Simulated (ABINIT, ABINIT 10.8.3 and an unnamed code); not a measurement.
## CsSnBr3 (Pm-3m): Bethe-Salpeter spectra with ABINIT

Aim: the absorption spectrum of CsSnBr3 (Pm-3m) with electron-hole interaction, and what each part of the kernel does.

Main program and level: ABINIT 10.8.3 and the unnamed code; PBE and many-body steps on it, plane waves.

**1. Set-up**

Symmetry: Pm-3m, No. 221, cubic system. The conventional cell has a = 5.785 Å, b = 5.785 Å, c = 5.785 Å, α = 90.00°, β = 90.00°, γ = 90.00°. Nearest to Cs lie 12 Br at 4.09 Å. Sn has 6 Br at 2.89 Å nearest. Nearest to Br lie 2 Sn at 2.89 Å and 4 Cs at 4.09 Å. Farther neighbours and most contacts between anions are not listed.

 The runs that relaxed it are not among those shown. Spin-orbit coupling is left out unless a step names it.

**2. Empty states on the mesh, 2×2×2 mesh, 339 bands**

This step: ABINIT 10.8.3; DFT, PBE, plane waves, norm-conserving pseudopotentials.

The sums over transitions need many empty states on a uniform mesh; this step solves for them.

File run.abi:

```
acell 3*1.0 Angstrom
rprim 
  5.784800000000 0.000000000000 0.000000000000
  0.000000000000 5.784800000000 0.000000000000
  0.000000000000 0.000000000000 5.784800000000
ntypat 3
znucl 55 50 35
natom 5
typat 1 2 3 3 3
xred 
  0.000000000000 0.000000000000 0.000000000000
  0.500000000000 0.500000000000 0.500000000000
  0.500000000000 0.000000000000 0.500000000000
  0.500000000000 0.500000000000 0.000000000000
  0.000000000000 0.500000000000 0.500000000000
pp_dirpath "pseudos"
pseudos "Cs.upf, Sn.upf, Br.upf"
ecut 38
ngkpt 2 2 2
nshiftk 1
shiftk 0 0 0
kptopt 1
chksymbreak 0
iscf -2
irdden 1
istwfk *1
nband 339
nbdbuf 30
tolwfr 1e-09
nstep 60
prtvol 0
indata_prefix "in"
outdata_prefix "out"
tmpdata_prefix "tmp"
```

Started as:

```console
$ OMP_NUM_THREADS=1 mpirun -n 8 abinit run.abi > log
```

Numbers of over 12 decimals in the logs are rounded to 6 here.

The program printed:

```text
.Version 10.8.3 of ABINIT. v10.8.2 released Aug 2026.

 Symmetries : space group Pm -3 m (#221); Bravais cP (primitive cubic)
[... echo of the input left out ...]
== DATASET  1 ==================================================================
-   mpi_nproc: 8, omp_nthreads: 1 (-1 if OMP is not activated)
-    --> not optimal distribution: autoparal keyword recommended in input file <--

--- !DatasetInfo
iteration_state: {dtset: 1, }
dimensions: {natom: 5, nkpt: 4, mband: 339, nsppol: 1, nspinor: 1, nspden: 1, mpw: 14771, }
cutoff_energies: {ecut:  38.0, pawecutdg:  -1.0, }
[...]
2.63348    2.66175    2.66606    2.66608    2.66609    2.66668    2.66670    2.66691
   2.68219    2.68226    2.68249    2.68503    2.68518    2.68667    2.68818    2.68847
   2.69575    2.70107    2.70611
 prteigrs : prtvol=0 or 1, do not print more k-points.

== END DATASET(S) ==============================================================
================================================================================

 -outvars: echo values of variables after computation  --------
            nband         339
             nkpt           4
          spgroup         221
 [... the other variables as echoed above ...]

 Calculation completed.
```

Wall time 16 min (8 MPI ranks of Arm Neoverse N1, shared host); peak memory 1.1 GiB; 2 h of CPU time.

Numbers from this step:

```
gap                                                           : 0.3529 eV
k of the valence top                                          : 0.5, 0.5, 0.5
k of the conduction bottom                                    : 0.5, 0.5, 0.5
least direct gap                                              : 0.3529 eV
k points computed                                             : 4
lowest point of the top converged band, above the valence top : 62.8926 eV
```

On this mesh the gap is 0.353 eV.

The density comes from a self-consistent run that is not shown.

**3. Screening, 2×2×2 mesh, 309 bands, screening to 119.7 eV**

The RPA dielectric matrix is built and inverted for each q.

This step: RPA screening on PBE, plane waves, norm-conserving pseudopotentials.

run.abi, as its differences from that of step 2:

```diff
@@ -23,10 +23,11 @@
 chksymbreak 0
-iscf -2
-irdden 1
 istwfk *1
-nband 339
-nbdbuf 30
-tolwfr 1e-09
-nstep 60
-prtvol 0
+occopt 1
+irdwfk 1
+optdriver 3
+nband 309
+ecuteps 4.4
+inclvkb 2
+awtr 1
+symchi 1
 indata_prefix "in"
```

The program printed:

```text
.Version 10.8.3 of ABINIT. v10.8.2 released Aug 2026.

 Symmetries : space group Pm -3 m (#221); Bravais cP (primitive cubic)
[... echo of the input left out ...]
== DATASET  1 ==================================================================
-   mpi_nproc: 8, omp_nthreads: 1 (-1 if OMP is not activated)

--- !DatasetInfo
iteration_state: {dtset: 1, }
dimensions: {natom: 5, nkpt: 4, mband: 309, nsppol: 1, nspinor: 1, nspden: 1, mpw: 14771, }
cutoff_energies: {ecut:  38.0, pawecutdg:  -1.0, }
[...]
--------------------------------------------------------------------------------
[... chi0 elements left out ...]
 For q-point:  0.000010 0.000020 0.000030
  dielectric constant = 298.4867
  dielectric constant without local fields = 396.3053

  Average fulfillment of the sum rule on Im[epsilon] for q-point    1 :     59.75  [%]
[... wings left out ...]
  q-point number  2        q = ( 0.500000, 0.000000, 0.000000) [r.l.u.]
--------------------------------------------------------------------------------
[... chi0 elements left out ...]
  Average fulfillment of the sum rule on Im[epsilon] for q-point    2 :     63.64  [%]

 [... 2 further q-points ...]
```

Elapsed: 11 min, on 8 MPI ranks; peak memory 6 GiB; 80 min of CPU time.

This step gave:

| Item | Value |
| --- | --- |
| ε∞ with local fields, on this mesh, along the program's q direction | 298.5 |
| the same without local fields | 396.3 |
| plasma frequency | 24.17 eV |
| plane waves in the screening matrix | 587 |

Local fields lower ε∞ by 25 %. The value itself is an artefact of the mesh, where one narrow direct gap carries too much weight.

**4. Self-energy, 2×2×2 mesh, 309 bands, screening to 119.7 eV**

The self-energy is evaluated for the states that the input lists, and the levels follow from it, in one-shot runs by the linearised quasiparticle equation.

This step: G0W0 on PBE, plane waves, norm-conserving pseudopotentials.

run.abi, as its differences from that of step 3:

```diff
@@ -26,8 +26,17 @@
 irdwfk 1
-optdriver 3
+optdriver 4
 nband 309
+gwcalctyp 0
+ecutsigx 38
+symsigma 1
+nkptgw 2
+kptgw 
+  0.5000000000 0.5000000000 0.5000000000
+  0.0000000000 0.0000000000 0.0000000000
+bdgw 
+  38 44
+  39 44
 ecuteps 4.4
-inclvkb 2
-awtr 1
-symchi 1
+irdscr 1
+ppmodel 1
 indata_prefix "in"
```

The program printed:

```text
.Version 10.8.3 of ABINIT. v10.8.2 released Aug 2026.

 Symmetries : space group Pm -3 m (#221); Bravais cP (primitive cubic)
[... echo of the input left out ...]
== DATASET  1 ==================================================================
-   mpi_nproc: 8, omp_nthreads: 1 (-1 if OMP is not activated)

--- !DatasetInfo
iteration_state: {dtset: 1, }
dimensions: {natom: 5, nkpt: 4, mband: 309, nsppol: 1, nspinor: 1, nspden: 1, mpw: 14771, }
cutoff_energies: {ecut:  38.0, pawecutdg:  -1.0, }
[...]
Band     E0 <VxcDFT>   SigX SigC(E0)      Z dSigC/dE  Sig(E)    E-E0       E
[...]
43   6.410  -6.615  -2.942  -3.502   0.835  -0.198  -6.472   0.143   6.553
       44   6.410  -6.615  -2.942  -3.502   0.835  -0.198  -6.472   0.143   6.553

== END DATASET(S) ==============================================================
================================================================================

 -outvars: echo values of variables after computation  --------
           etotal      0.0000000000E+00
            nband         309
             nkpt           4
          spgroup         221
 [... the other variables as echoed above ...]

 Calculation completed.
```

Elapsed: 2 min, on 8 MPI ranks; peak memory 4.3 GiB.

This step gave:

* G0W0 gap on the points computed: 1.584 eV
* starting gap on the mesh: 0.3529 eV
* k of the valence top: 0.5, 0.5, 0.5
* k of the conduction bottom: 0.5, 0.5, 0.5
* least direct G0W0 gap on the computed points: 1.584 eV

The gap on the mesh goes from 0.35 eV to 1.58 eV, a correction of +1.23 eV.

The gap opens by 1.231 eV; the next steps shift the empty bands rigidly by 1.231 eV.

**5. Excitons**

Optical absorption needs the electron-hole interaction, solved here in a basis of vertical transitions on the mesh.

This step: Bethe-Salpeter equation on PBE with a scissors shift, plane waves, norm-conserving pseudopotentials.

run.abi, as its differences from that of step 4:

```diff
@@ -26,17 +26,17 @@
 irdwfk 1
-optdriver 4
-nband 309
-gwcalctyp 0
-ecutsigx 38
-symsigma 1
-nkptgw 2
-kptgw 
-  0.5000000000 0.5000000000 0.5000000000
-  0.0000000000 0.0000000000 0.0000000000
-bdgw 
-  38 44
-  39 44
-ecuteps 4.4
+optdriver 99
+bs_calctype 1
+mbpt_sciss 1.231 eV
+bs_loband 33
+nband 50
+bs_exchange_term 1
+bs_coulomb_term 11
+bs_coupling 0
+bs_algorithm 1
+bs_freq_mesh 0 8 0.05 eV
+zcut 0.15 eV
+ecuteps 4
+ecutwfn 19
+inclvkb 2
 irdscr 1
-ppmodel 1
 indata_prefix "in"
```

The program printed:

```text
.Version 10.8.3 of ABINIT. v10.8.2 released Aug 2026.

 Symmetries : space group Pm -3 m (#221); Bravais cP (primitive cubic)
[... echo of the input left out ...]
== DATASET  1 ==================================================================
-   mpi_nproc: 8, omp_nthreads: 1 (-1 if OMP is not activated)

--- !DatasetInfo
iteration_state: {dtset: 1, }
dimensions: {natom: 5, nkpt: 4, mband: 50, nsppol: 1, nspinor: 1, nspden: 1, mpw: 5232, }
cutoff_energies: {ecut:  19.0, pawecutdg:  -1.0, }
electrons: {nelect:   8.20000000E+01, charge:   0.00000000E+00, occopt:   1.00000000E+00, tsmear:   1.00000000E-02, }

 Exciton: Calculation of dielectric properties by solving the Bethe-Salpeter equation
 in frequency domain and reciprocal space on a transitions basis set.
 Based on a program developed by L. Reining, V. Olevano, F. Sottile,
 S. Albrecht, and G. Onida. Incorporated in ABINIT by M. Giantomassi.

.Using double precision arithmetic ; gwpc =  8

[... cell and pseudopotentials left out ...]
--------------------------------------------------------------------------------

 ==== K-mesh for the wavefunctions ====
 Number of points in the irreducible wedge :     4
[... list of points left out ...]
 Together with 48 symmetry operations and time-reversal symmetry
 yields     8 points in the full Brillouin Zone.

 ==== Q-mesh for the screening function ====
 Number of points in the irreducible wedge :     4
[... list of points left out ...]
 Together with 48 symmetry operations and time-reversal symmetry
 yields     8 points in the full Brillouin Zone.

 vcoul_init : cutoff-mode = AUXILIARY_FUNCTION
 q-points for optical limit:   1
     1)      0.000010    0.000020    0.000030
 setmesh: FFT mesh size selected  =    32x   32x   32
          total number of points  =        32768

 ==== Fundamental parameters for the solution of the Bethe-Salpeter equation: ====
 Algorithm: Direct diagonalization.
 Dimension of the v, W matrices,  npweps  = 485
 Cutoff for the wavefunctions,    npwwfn  = 5185
 Number of k-points in the IBZ,   nkibz   = 4
 Highest empty band included,     nband   = 50
 === Spin UP ===
 Number of resonant transitions          648
 Lowest occupied state                   33
 Highest occupied state                  41
 Lowest unoccupied state                 42
 Highest unoccupied state                50
 Minimum frequency [eV]           Emin    =   0.00
 Maximum frequency [eV]           Emax    =   8.00
 Frequency step [eV]              dE      =   0.05
 Lorentzian broadening [eV]       eta     =   0.15
 RPA L0 with KS energies and KS wavefunctions
 Scissors operator energy [eV] =          1.23
 Local fields effects (v term) included
 Excitonic effects (W term) included
 Full W_GG' included
 W is read from an external SCR file
 Resonant-only calculation (Hermitian case)

 Calculating epsilon_Macro(q-->0,w), along the following directions:
 q = (  1.739832  0.000000  0.000000) [r.l.u.]
 q = (  0.000000  1.739832  0.000000) [r.l.u.]
 q = (  0.000000  0.000000  1.739832) [r.l.u.]
 q = (  1.739832  0.000000  0.000000) [r.l.u.]
 q = (  0.000000  1.739832  0.000000) [r.l.u.]
 q = (  0.000000  0.000000  1.739832) [r.l.u.]
 Number of electrons calculated from density =   81.5003; Expected =   82.0000
 average of density, n =  0.062387
 r_s =    1.5641
 omega_plasma =   24.0937 [eV]

. Writing resonant excitonic Hamiltonian on file out_BSR; file size=   0.00 [Gb].
 Direct diagonalization of the resonant excitonic Hamiltonian, Matrix size= 648
. Using LAPACK sequential version.
 Excitonic eigenvalues in eV up to n=   32
   1.50849   1.50854   1.50855   3.00357   3.00359   3.00364   3.18526   3.18531
   3.18537   4.14076   4.14077   4.14077   4.14717   4.14720   4.14720   4.24969
   4.24970   4.25492   4.54817   4.54819   4.54829   4.83545   4.88425   4.88425
   4.88426   4.88524   4.88525   4.88526   5.02387   5.02396   5.02397   5.03602

 First excitonic eigenvalue=    1.51 [eV]
 Last  excitonic eigenvalue=   12.44 [eV]

 GW  direct gap       1.58  0.00 [eV]
 EXC direct gap       1.51  0.00 [eV]
 EXC binding energy   0.08  0.00 [eV]

 Excitonic eigenvalues up to the GW energy gap [eV]
  1 (  1.51  0.00)
  2 (  1.51  0.00)
  3 (  1.51  0.00)

 Macroscopic dielectric function:
 omega [eV] <KS_RPA_nlf>  <GW_RPA_nlf>  <BSE>
   0.0000 334.7165   0.0000  92.5388   0.0000 103.0151   0.0000
   0.0500 336.8033  33.7538  92.6203   0.5076 103.1189   0.6489
   0.1000 342.4403  72.4340  92.8658   1.0210 103.4316   1.3062
   0.1500 349.0324 121.9333  93.2780   1.5463 103.9569   1.9803
   0.2000 349.3177 189.3089  93.8613   2.0899 104.7014   2.6805
   0.2500 326.0098 278.9182  94.6225   2.6587 105.6741   3.4167
   0.3000 250.1867 376.3368  95.5701   3.2605 106.8875   4.2001
   0.3500 111.9565 428.4069  96.7154   3.9040 108.3574   5.0437
   0.4000 -30.0642 390.5265  98.0722   4.5993 110.1035   5.9625
   0.4500-110.9780 300.4451  99.6576   5.3584 112.1504   6.9747

 Writing KS-RPA macroscopic dielectric function without local fields to file: out_RPA_NLF_MDF
 Writing GW-RPA macroscopic dielectric function without local fields to file: out_GW_NLF_MDF
 Writing EXC Macroscopic dielectric function to file: out_EXC_MDF

== END DATASET(S) ==============================================================
================================================================================

 -outvars: echo values of variables after computation  --------
           etotal      0.0000000000E+00
            nband          50
             nkpt           4
          spgroup         221
 [... the other variables as echoed above ...]

 Calculation completed.
```

Run time: 87 s. Hardware: 8 MPI ranks; peak memory 1.6 GiB; 11 min of CPU time.

This step gave:

* direct gap of the transition levels: 1.584 eV
* transitions in the window: 648
* first strong exciton (over a fiftieth of the strongest listed): 1.508 eV
* lowest state: 1.508 eV
* binding of the lowest state below the direct gap: 0.07551 eV
* Coulomb term of one mesh cell: 0.01184 eV

The lowest state lies at 1.508 eV, 0.076 eV under the direct gap.

Lines within 3 meV are set at the lowest of them, and the highest group, which the list may cut short, is left out. Lines of the exciton spectrum (strongest = 100):

| position (eV) | lines merged | oscillator strength, relative |
| --- | --- | --- |
| 1.508 | 3 | 100 |
| 3.004 | 3 | 3.0 |
| 3.185 | 3 | 0.0 |
| 4.141 | 3 | 0.0 |
| 4.147 | 3 | 0.8 |

The ε₂ has structure finer than the step of the table below, so its rows give means over 0.5 eV, whole bins alone (the curve runs from 0 to 7.95 eV). Peaks (eV: height): BSE 1.50: 498; no electron-hole interaction 1.60: 442; Kohn-Sham, no shift 0.35: 428.

Mean over the three Cartesian directions of q; broadening 0.15 eV; transition window only. Limits: finite bands, cutoff and mesh; no spin-orbit coupling; coarse k mesh. Table of ε₂ by photon energy; means over each step:

| photon energy (eV) | BSE | no electron-hole interaction | Kohn-Sham, no shift |
| --- | --- | --- | --- |
| 0.5 | 8.74 | 6.62 | 228 |
| 1.0 | 48.3 | 31.7 | 21.9 |
| 1.5 | 308 | 265 | 11.6 |
| 2.0 | 53.4 | 69.5 | 30.8 |
| 2.5 | 12.8 | 14.7 | 5.45 |
| 3.0 | 13.9 | 29.3 | 5.16 |
| 3.5 | 4.47 | 14.6 | 13.4 |
| 4.0 | 4.96 | 4.87 | 8.85 |
| 4.5 | 8.28 | 10.4 | 7.43 |
| 5.0 | 3.38 | 12.5 | 2.60 |
| 5.5 | 2.23 | 8.59 | 1.14 |
| 6.0 | 2.00 | 3.87 | 0.992 |
| 6.5 | 2.05 | 2.17 | 1.69 |
| 7.0 | 0.842 | 0.935 | 3.07 |
| 7.5 | 1.93 | 1.63 | 3.41 |

**6. Triplet (no exchange term)**

run.abi, as its differences from that of step 5:

```diff
@@ -29,5 +29,5 @@
 mbpt_sciss 1.231 eV
-bs_loband 33
-nband 50
-bs_exchange_term 1
+bs_loband 38
+nband 44
+bs_exchange_term 0
 bs_coulomb_term 11
@@ -35,3 +35,3 @@
 bs_algorithm 1
-bs_freq_mesh 0 8 0.05 eV
+bs_freq_mesh 0 6 0.05 eV
 zcut 0.15 eV
```

The program printed:

```text
.Version 10.8.3 of ABINIT. v10.8.2 released Aug 2026.

 Symmetries : space group Pm -3 m (#221); Bravais cP (primitive cubic)
[... echo of the input left out ...]
== DATASET  1 ==================================================================
-   mpi_nproc: 8, omp_nthreads: 1 (-1 if OMP is not activated)

--- !DatasetInfo
iteration_state: {dtset: 1, }
dimensions: {natom: 5, nkpt: 4, mband: 44, nsppol: 1, nspinor: 1, nspden: 1, mpw: 5232, }
cutoff_energies: {ecut:  19.0, pawecutdg:  -1.0, }
electrons: {nelect:   8.20000000E+01, charge:   0.00000000E+00, occopt:   1.00000000E+00, tsmear:   1.00000000E-02, }

 Exciton: Calculation of dielectric properties by solving the Bethe-Salpeter equation
 in frequency domain and reciprocal space on a transitions basis set.
 Based on a program developed by L. Reining, V. Olevano, F. Sottile,
 S. Albrecht, and G. Onida. Incorporated in ABINIT by M. Giantomassi.

.Using double precision arithmetic ; gwpc =  8

[... cell and pseudopotentials left out ...]
--------------------------------------------------------------------------------

 ==== K-mesh for the wavefunctions ====
 Number of points in the irreducible wedge :     4
[... list of points left out ...]
 Together with 48 symmetry operations and time-reversal symmetry
 yields     8 points in the full Brillouin Zone.

 ==== Q-mesh for the screening function ====
 Number of points in the irreducible wedge :     4
[... list of points left out ...]
 Together with 48 symmetry operations and time-reversal symmetry
 yields     8 points in the full Brillouin Zone.

 vcoul_init : cutoff-mode = AUXILIARY_FUNCTION
 q-points for optical limit:   1
     1)      0.000010    0.000020    0.000030
 setmesh: FFT mesh size selected  =    32x   32x   32
          total number of points  =        32768
[...]
average of density, n =  0.062387
 r_s =    1.5641
 omega_plasma =   24.0937 [eV]

. Writing resonant excitonic Hamiltonian on file out_BSR; file size=   0.00 [Gb].
 Direct diagonalization of the resonant excitonic Hamiltonian, Matrix size= 96
. Using LAPACK sequential version.
 Excitonic eigenvalues in eV up to n=   32
   1.34494   1.34494   1.34495   2.92504   2.92504   2.92508   3.18726   3.18729
   3.18729   4.10677   4.10681   4.10683   4.11507   4.11536   4.11538   4.24925
   4.24925   4.25905   4.64439   4.64439   4.64443   4.89464   4.89464   4.89465
   4.89615   4.89615   4.89616   5.58994   5.58994   5.58996   5.59291   5.59299

 First excitonic eigenvalue=    1.34 [eV]
 Last  excitonic eigenvalue=    8.79 [eV]

 GW  direct gap       1.58  0.00 [eV]
 EXC direct gap       1.34  0.00 [eV]
 EXC binding energy   0.24  0.00 [eV]

 Excitonic eigenvalues up to the GW energy gap [eV]
  1 (  1.34  0.00)
  2 (  1.34  0.00)
  3 (  1.34  0.00)

 Macroscopic dielectric function:
 omega [eV] <KS_RPA_nlf>  <GW_RPA_nlf>  <BSE>
   0.0000 332.7127   0.0000  90.9357   0.0000 112.5908   0.0000
   0.0500 334.7993  33.7524  91.0171   0.5069 112.7346   0.9086
   0.1000 340.4357  72.4313  91.2623   1.0197 113.1681   1.8317
[...]
0.3500 109.9416 428.3972  95.1070   3.8994 120.0755   7.2568
   0.4000 -32.0825 390.5154  96.4622   4.5940 122.5597   8.6575
   0.4500-113.0002 300.4326  98.0457   5.3524 125.4954  10.2367

 Writing KS-RPA macroscopic dielectric function without local fields to file: out_RPA_NLF_MDF
 Writing GW-RPA macroscopic dielectric function without local fields to file: out_GW_NLF_MDF
 Writing EXC Macroscopic dielectric function to file: out_EXC_MDF

== END DATASET(S) ==============================================================
================================================================================

 -outvars: echo values of variables after computation  --------
           etotal      0.0000000000E+00
            nband          44
             nkpt           4
          spgroup         221
 [... the other variables as echoed above ...]

 Calculation completed.
```

Wall time 15 s (8 MPI ranks); peak memory 1.4 GiB.

The lowest triplet lies at 1.345 eV; without spin-orbit coupling triplets are dark, so no spectrum is read.

(Continued in part 2 of 2.)

[Paths, hosts, dates, memory and timing lines, banners, echoed tables and standing remarks are left out of the program output.]

[Logs are printed without paths, hosts, clocks, repeated set-up lines and the standing remarks that a program may print on its own settings, such as how far it seeks lower states.]

[Runs of the session that timed out or met a known fault of the program may be left out.]

[Hosts, paths, dates, database ids (printed as entryN), source tags and the programs' standing remarks are cut or masked in the printed files.]

[G0W0 gaps are taken among the corrected bands and points alone; a level outside them can change the order at an edge.]

[Where the unnamed code stands beside ABINIT at settings called matched, ABINIT's density can come from a denser mesh and the files from another edition; pairs whose starting gaps differed by over 0.03 eV were left out, so agreement reads better than it is.]
